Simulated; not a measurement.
# Where Cu_i (void) puts its levels in the gap of LiF (Fm-3m)

Wanted: the transition levels of a interstitial in LiF (Fm-3m), from a cell of 54 host atoms with 1 Cu put in.

Program: an electronic-structure code. Level of theory: place-levels on PBEsol runs: charge-transition levels and formation energies with image-charge correction and potential alignment at the atomic sites; PAW set soft_1. Results are calculated unless marked as measured.

### 1. Set-up

The cell holds 55 atoms: 27 Li, 27 F and 1 Cu. Cell: a = 8.499 Å, b = 8.499 Å, c = 8.499 Å, α = 60.0°, β = 60.0°, γ = 60.0°. It derives from LiF (space group Fm-3m). Nearest the centre at fractional (0.083, 0.750, 0.750): Cu55 at 0.00 Å, Li17 at 1.73 Å, F54 at 1.73 Å, F16 at 1.73 Å, F12 at 1.73 Å, Li5 at 1.73 Å, Li13 at 1.73 Å, Li35 at 1.73 Å.

As a file:

```xyz
55
Lattice="0.0000 6.0099 6.0099 6.0099 0.0000 6.0099 6.0099 6.0099 0.0000" Properties=species:S:1:pos:R:3 pbc="T T T"
Li    0.0000    0.0000    0.0000
F     2.0033    2.0033    2.0033
Li    2.0033    2.0033    0.0000
F     4.0066    4.0066    2.0033
Li    4.0066    4.0066    0.0000
F     6.0099    6.0099    2.0033
Li    2.0033    0.0000    2.0033
F     4.0066    2.0033    4.0066
Li    4.0066    2.0033    2.0033
F     6.0099    4.0066    4.0066
Li    6.0099    4.0066    2.0033
F     8.0132    6.0099    4.0066
Li    4.0066    0.0000    4.0066
F     6.0099    2.0033    6.0099
Li    6.0099    2.0033    4.0066
F     8.0132    4.0066    6.0099
Li    8.0132    4.0066    4.0066
F    10.0165    6.0099    6.0099
Li    0.0000    2.0033    2.0033
F     2.0033    4.0066    4.0066
Li    2.0033    4.0066    2.0033
F     4.0066    6.0099    4.0066
Li    4.0066    6.0099    2.0033
F     6.0099    8.0132    4.0066
Li    2.0033    2.0033    4.0066
F     4.0066    4.0066    6.0099
Li    4.0066    4.0066    4.0066
F     6.0099    6.0099    6.0099
Li    6.0099    6.0099    4.0066
F     8.0132    8.0132    6.0099
Li    4.0066    2.0033    6.0099
F     6.0099    4.0066    8.0132
Li    6.0099    4.0066    6.0099
F     8.0132    6.0099    8.0132
Li    8.0132    6.0099    6.0099
F    10.0165    8.0132    8.0132
Li    0.0000    4.0066    4.0066
F     2.0033    6.0099    6.0099
Li    2.0033    6.0099    4.0066
F     4.0066    8.0132    6.0099
Li    4.0066    8.0132    4.0066
F     6.0099   10.0165    6.0099
Li    2.0033    4.0066    6.0099
F     4.0066    6.0099    8.0132
Li    4.0066    6.0099    6.0099
F     6.0099    8.0132    8.0132
Li    6.0099    8.0132    6.0099
F     8.0132   10.0165    8.0132
Li    4.0066    4.0066    8.0132
F     6.0099    6.0099   10.0165
Li    6.0099    6.0099    8.0132
F     8.0132    8.0132   10.0165
Li    8.0132    8.0132    8.0132
F    10.0165   10.0165   10.0165
Cu    9.0148    5.0082    5.0082
```

Screening for the image-charge correction: ε∞ = 2.09, ε0 = 9.46, from a response run on this crystal (DFPT, PBEsol) at that run's own cell.

The cell's shortest repeat is 8.5 Å.

### 2. What was run first

A transition level is the Fermi level at which two charge states cost the same, so each charge needs its own total energy, at its own relaxed structure.

Each atom starts 0.05 Å or so off its site in a random direction: a symmetric start keeps its symmetry, and would miss off-centre moves and Jahn–Teller distortions. Forces are taken at one point at (¼, ¼, ¼). The cell holds 1 electron fewer than the neutral one, with a uniform background that keeps it neutral on the whole.

The sampling was tested on the host first: at the k-points planned (1x1x1 shifted 0.25 0.25 0.25) its energy lies 0.006 eV an atom from the dense-mesh value, under the bound of 0.02 eV set for this test; that bounds the host's error, not the defect's.

One state's input; the others differ in charge, spin, start and seed, and in occupations where the table says so.

Contents of qp1.relax/input.yaml:

```yaml
crystal:
  lattice:
    - [0.0, 2.00329385, 2.00329385]
    - [2.00329385, 0.0, 2.00329385]
    - [2.00329385, 2.00329385, 0.0]
  atoms:
    - { symbol: Li, position: [0.0, 0.0, 0.0] }
    - { symbol: F, position: [0.5, 0.5, 0.5] }
  supercell: [3, 3, 3]
  defects: [{ interstitial: { symbol: Cu, position: [0.083333, 0.75, 0.75] } }]
total_charge: 1
basis:
  ecutwfc: 420
  xc_grid: 2
hamiltonian:
  xc: pbesol
  pseudopotentials: { kind: paw, paw: { folder: soft_1 }, xc_functional: pbe }
kpoints:
  mp_grid: { grid: [1, 1, 1], shift: [0.25, 0.25, 0.25] }
scf:
  occupations: { method: fixed }
  max_iter: 80
output:
  forces: true
  charged_corrections: { epsilon: 2.09, static_epsilon: 9.46 }
relax:
  f_tol: 0.02
  max_steps: 80
  random_displacement: { amplitude: 0.05, seed: 5964 }
checkpoint:
  write: "../qp1.relax.run"
  compress: false
  write_wavefunctions: true
  write_every: 100000
```

The run is started by

```console
$ dft run input.yaml --threads 4 --pin off --max-ram 7536MiB --backend cpu --events-out ev --progress --plain --runs-dir out
```

The relaxed structure is kept and the sampling changed to a 2×2×2 shifted mesh.

The run of this state that the levels use, under PBEsol:

Contents of qp1.point/input.yaml:

```yaml
crystal:
  checkpoint: "../qp1.relax.run"
  host: checkpoint
total_charge: 1
basis:
  ecutwfc: 420
  xc_grid: 2
hamiltonian:
  xc: pbesol
  pseudopotentials: { kind: paw, paw: { folder: soft_1 }, xc_functional: pbe }
kpoints:
  mp_grid: { grid: [2, 2, 2], shift: [0.5, 0.5, 0.5] }
scf:
  occupations: { method: fermi_dirac, width: 0.01 }
  max_iter: 80
output:
  forces: true
  eigenvalues: true
  charged_corrections:
    epsilon: 2.09
    static_epsilon: 9.46
    defect_position: [0.083333, 0.75, 0.75]
  eigenstates: { localisation: true }
  populations: true
  band_densities: [{ bands: [v1, v1] }, { bands: [c1, c1] }]
  write_density: true
  write_potential: true
  volumetric_format: npy
checkpoint:
  read: "../qp1.relax.run"
  write: "../qp1.point.run"
  compress: false
  write_wavefunctions: false
  write_every: 100000
```

Relaxations under PBEsol at one point at (¼, ¼, ¼); times on 4 threads of Arm Neoverse V2, shared host:

```csv
charge,moment (μB),occupations,outcome,steps,largest displacement against the far atoms (Å),time
0,1,fixed,converged,7,0.46,50 s
+1,0,fixed,converged,12,1.59,43 s
+2,1,fixed,not converged,1,-,69 s
+2,1,fermi-dirac,converged,20,0.99,2.7 min
```

Single points under PBEsol at a 2×2×2 shifted mesh; times on 4 threads of Arm Neoverse V2, shared host:

```csv
charge,moment (μB),occupations,outcome,time
0,1,fermi-dirac,converged,56 s
+1,0,fermi-dirac,converged,23 s
+2,1,fermi-dirac,converged,54 s
```

Distances (Å) from Cu55 to the nearest atoms after relaxation with PBEsol:

| charge | moment (μB) | 1. | 2. | 3. | 4. | 5. | 6. |
| --- | --- | --- | --- | --- | --- | --- | --- |
| 0 | 1 | F 2.07 | F 2.09 | F 2.09 | F 2.09 | Li 2.18 | Li 2.18 |
| +1 | 0 | F 1.94 | F 1.94 | F 1.95 | Li 2.19 | F 2.46 | F 2.46 |
| +2 | 1 | F 1.79 | F 1.79 | F 1.98 | F 1.98 | Li 2.15 | Li 2.15 |

### 3. place-levels, PBEsol

A charged cell interacts with its images and the background, and its potential has another zero than the host's. place-levels removes the first by a point-charge model, screened by the static dielectric constant since the ions have relaxed around the charge, and the second by comparing potentials at atoms far from the defect.

The host is a run of the defect-free crystal in the same cutoffs, grids and k-points, so that basis and sampling errors cancel in part in the differences. The host is run in a cell of 2 atoms on a matching mesh. Its band edges are searched through the zone by a band path, so the gap is smaller than, or equal to, that on the mesh. Chemical potentials are energies per atom of Cu (fcc), run with the same functional and cutoff.

Contents of levels.point.yaml:

```yaml
host:
  run: host.point.run
states: [q0_M1.point.run, qp1.point.run, qp2_M1.point.run]
geometry_from:
  q0_M1.point.run: q0_M1.relax.run
  qp1.point.run: qp1.relax.run
  qp2_M1.point.run: qp2_M1.relax_smeared.run
chemical_potentials:
  Cu:
    energy: -6588.779744
    dataset: "<sha256 of the dataset>"
epsilon: 2.09
static_epsilon: 9.46
vertical:
  - { from: qp1.point.run, to: qp1.point_neutral.run }
  - { from: qp2_M1.point.run, to: qp2_M1.point_neutral.run }
```

The run is started by

```console
$ dft place-levels levels.point.yaml -- --threads 4 --pin off --max-ram 7536MiB
```

Numbers of over 12 decimals in the logs are rounded to 6 here.

Output:

```text
[... repeated set-up lines and file paths are left out, and long positions are rounded to six places ...]
(+2/+1) 1.741 eV above the valence edge, 7.316 eV under the conduction edge
(+1/0) 6.922 eV above the valence edge, 2.136 eV under the conduction edge
formation energy of charge +2: -0.680 eV with the Fermi level at the valence edge
formation energy of charge +1: +1.062 eV with the Fermi level at the valence edge
formation energy of charge 0: +7.983 eV with the Fermi level at the valence edge
vertical +1 to 0: no energy, since no alignment is typed
  the change from vertical[0].from (qp1.point.run) to vertical[0].to (qp1.point_neutral.run): by its potential at epsilon 2.09 it stands at 0.024 0.929 0.690, with an rms radius of about 2.0 Å (1.2 1.2 1.2 Å across the planes of the cell's vectors); [...]
vertical +2 to 0: no energy, since no alignment is typed
  the change from vertical[1].from (qp2_M1.point.run) to vertical[1].to (qp2_M1.point_neutral.run): by its potential at epsilon 2.09 it stands at 0.002 0.831 0.667, with an rms radius of about 2.5 Å (1.4 1.6 1.4 Å across the planes of the cell's vectors); [...]
  edges by pbesol, gap 9.057 eV; the host is sampled to repeats of 17.00 Å
  the defect's cells are sampled to repeats of 17.00 Å, like sampling
  charge +2: -33768.6068 eV with its correction of +2.206 eV, at epsilon 9.46, aligned at sites: +0.5222 eV, mean over 22 atomic sites at or beyond 4.25 Å from the defect at [0.0833, 0.7500, 0.7500], with +0.000000 for the charge's moments and without [...]
  charge +1: -33765.8688 eV with its correction of +0.745 eV, at epsilon 9.46, aligned at sites: +0.4544 eV, mean over 22 atomic sites at or beyond 4.25 Å from the defect at [0.0833, 0.7500, 0.7500], with +0.000000 for the charge's moments and without [...]
  charge 0: +0.000 eV for its dipole among its images, +0.000 omitted
  of states[2] (qp2_M1.point.run): it parts from the run at its places by a charge that spreads by about 1.6 Å along one vector (1.2 Å or more is wide), by its potential at epsilon 2.09, taken for that of held ions (one typed too small widens it), where the [...]
  of states[1] (qp1.point.run): its alignment with the host at atomic sites is doubtful: the mean over the far sites moves by -0.0667 eV from their farther parts to their nearer, more than 0.05 eV. [...]
  of states[0] (q0_M1.point.run): its alignment with the host at atomic sites is doubtful: the mean over the far sites moves by +0.0508 eV from their farther parts to their nearer, more than 0.05 eV. [...]
  of vertical[0].from (qp1.point.run): its displacements don't fall off away from the defect: farther atoms stand 0.034 Å off the host's places. [...]
  of vertical[0].to (qp1.point_neutral.run): its displacements don't fall off away from the defect: farther atoms stand 0.034 Å off the host's places. [...]
  of vertical[1].from (qp2_M1.point.run): its displacements don't fall off away from the defect: farther atoms stand 0.064 Å off the host's places. [...]
  of vertical[1].to (qp2_M1.point_neutral.run): its displacements don't fall off away from the defect: farther atoms stand 0.064 Å off the host's places. [...]
```

Wall time 0.27 s (4 threads of Arm Neoverse V2, shared host).

Levels between the charges placed, in eV above the valence top:

|  | gap (eV) | (+2/+1) | (+1/0) |
| --- | --- | --- | --- |
| PBEsol | 9.06 | 1.74 | 6.92 |

Corrections by state:

```
charge  moment (μB)  image terms and alignment (eV)  band filling (eV)  ε used  over the lowest of its charge, as the program ranks them, band filling apart (eV)
    +2          1.0                           2.206                  -    9.46                                                                              0.000
    +1          0.0                           0.745                  -    9.46                                                                              0.000
     0          1.0                           0.000                  -       -                                                                              0.000
```

The charged structures listed were also run neutral, and place-levels reads from each pair, by the potential or the spins, how wide the charge is by which they differ; that can be the carrier of either run.

```csv
charge,rms radius (Å),spread where it is widest against the cell (Å),wide from (Å),reading
+2,2.5,1.59,1.20,wide
+1,2.0,1.18,1.20,narrow
```

The neutral runs of these pairs need not share the spin of the lowest neutral state, and very wide values only mean spread over the cell.

From the program's caveats on the states, each cut to its opening words:

- charge +2 (1 μB): it parts from the run at its places by a charge that spreads by about 1.6 Å along one vector (1.2 Å or more is wide), by its potential at epsilon 2.09, taken [...]
- charge +2 (1 μB): its displacements don't fall off away from the defect: farther atoms stand 0.064 Å off the host's places
- charge +1: its alignment with the host at atomic sites is doubtful: the mean over the far sites moves by -0.0667 eV from their farther parts to their nearer, more than [...]
- charge +1: its displacements don't fall off away from the defect: farther atoms stand 0.034 Å off the host's places
- charge 0 (1 μB): its alignment with the host at atomic sites is doubtful: the mean over the far sites moves by +0.0508 eV from their farther parts to their nearer, more than [...]

The host's formation energy from the elements is -2.957 eV per atom; it sets how far the chemical potentials can move.

Limit set by the element alone; other compounds of these elements are not counted. Chemical potentials from the elements' reference states: F 0.00 eV, Li -5.91 eV, Cu 0.00 eV. Formation energies (F-rich), with the Fermi level at the valence top and at the conduction bottom (gap 9.06 eV):

```csv
charge,at valence top (eV),at conduction bottom (eV),correction included (eV)
+2,-0.68,17.44,2.21
+1,1.06,10.12,0.74
0,7.98,7.98,0.00
```

```tsv
Fermi level (eV)	lowest formation energy (eV)
0.00	-0.68
0.82	0.97
1.65	2.61
2.47	3.53
3.29	4.35
4.11	5.18
4.94	6.01
5.77	6.83
6.59	7.65
7.41	7.98
8.23	7.98
9.06	7.98
```

Limit set by the element alone; other compounds of these elements are not counted. Chemical potentials from the elements' reference states: Li 0.00 eV, F -5.91 eV, Cu 0.00 eV. Formation energies (Li-rich), with the Fermi level at the valence top and at the conduction bottom (gap 9.06 eV):

```
charge  at valence top (eV)  at conduction bottom (eV)  correction included (eV)
    +2                -0.68                      17.44                      2.21
    +1                 1.06                      10.12                      0.74
     0                 7.98                       7.98                      0.00
```

| Fermi level (eV) | lowest formation energy (eV) |
| --- | --- |
| 0.00 | -0.68 |
| 0.82 | 0.97 |
| 1.65 | 2.61 |
| 2.47 | 3.53 |
| 3.29 | 4.35 |
| 4.11 | 5.18 |
| 4.94 | 6.01 |
| 5.77 | 6.83 |
| 6.59 | 7.65 |
| 7.41 | 7.98 |
| 8.23 | 7.98 |
| 9.06 | 7.98 |

### 4. What came out

| Quantity | Value |
| --- | --- |
| gap of the host | 9.06 eV (PBEsol) |
| level (plus 2/plus 1) | 1.74 eV above the valence top |
| level (plus 1/0) | 6.92 eV above the valence top |
| lowest of the charges placed, just above the valence top (0.02 eV) | +2 |
| lowest of the charges placed, just below the conduction bottom (0.02 eV) | 0 |
| lowest formation energy at mid-gap of the charges run, F-rich | 5.59 eV |
| lowest formation energy at mid-gap of the charges run, Li-rich | 5.59 eV |

**Reading.** Of the charges placed (0, +1 and +2), the lowest changes at 1.74 eV (+2/+1) and 6.92 eV (+1/0) above the valence top, in a gap of 9.06 eV. Charges above +2 and below 0 were not placed, so these runs say nothing of levels that involve them. States placed: +2 at 1 μB; +1 at 0 μB; 0 at 1 μB. Other spin states or structures, where not listed, weren't placed. Corrections reach 2.2 eV, so the cell is small for these charges and their levels are rough. At charge +1 and +2 the atom put in ends up to 1.1 Å from its starting place, so the name tells the start alone and the levels can join different sites. Cu is taken at its element; compounds, which aren't counted here, bound the chemical potentials and would shift these formation energies. The program doubts the alignment of potentials for at least one state, a sign that the cell is small. Keep in mind: the images are only 8.5 Å apart; PBEsol makes the gap too small and tends to spread out bound carriers; where a gas molecule sets a chemical potential or the host's formation energy, its binding is uncorrected.

[Logs are printed without paths, hosts, clocks, repeated set-up lines and the standing remarks that a program may print on its own settings, such as how far it seeks lower states.]

[Hosts, paths, dates, database ids (printed as entryN), source tags and the programs' standing remarks are cut or masked in the printed files.]

[Where a table of states has a column of steps, it counts the stored structures, which are thinned; the runs took as many ionic steps or more.]

[A defect's name tells the site on which it was built; relaxed atoms can leave that site.]

[For some hosts the program warned that the k-mesh of the response run may be too coarse for force constants and the static dielectric constant; such warnings are not shown here.]
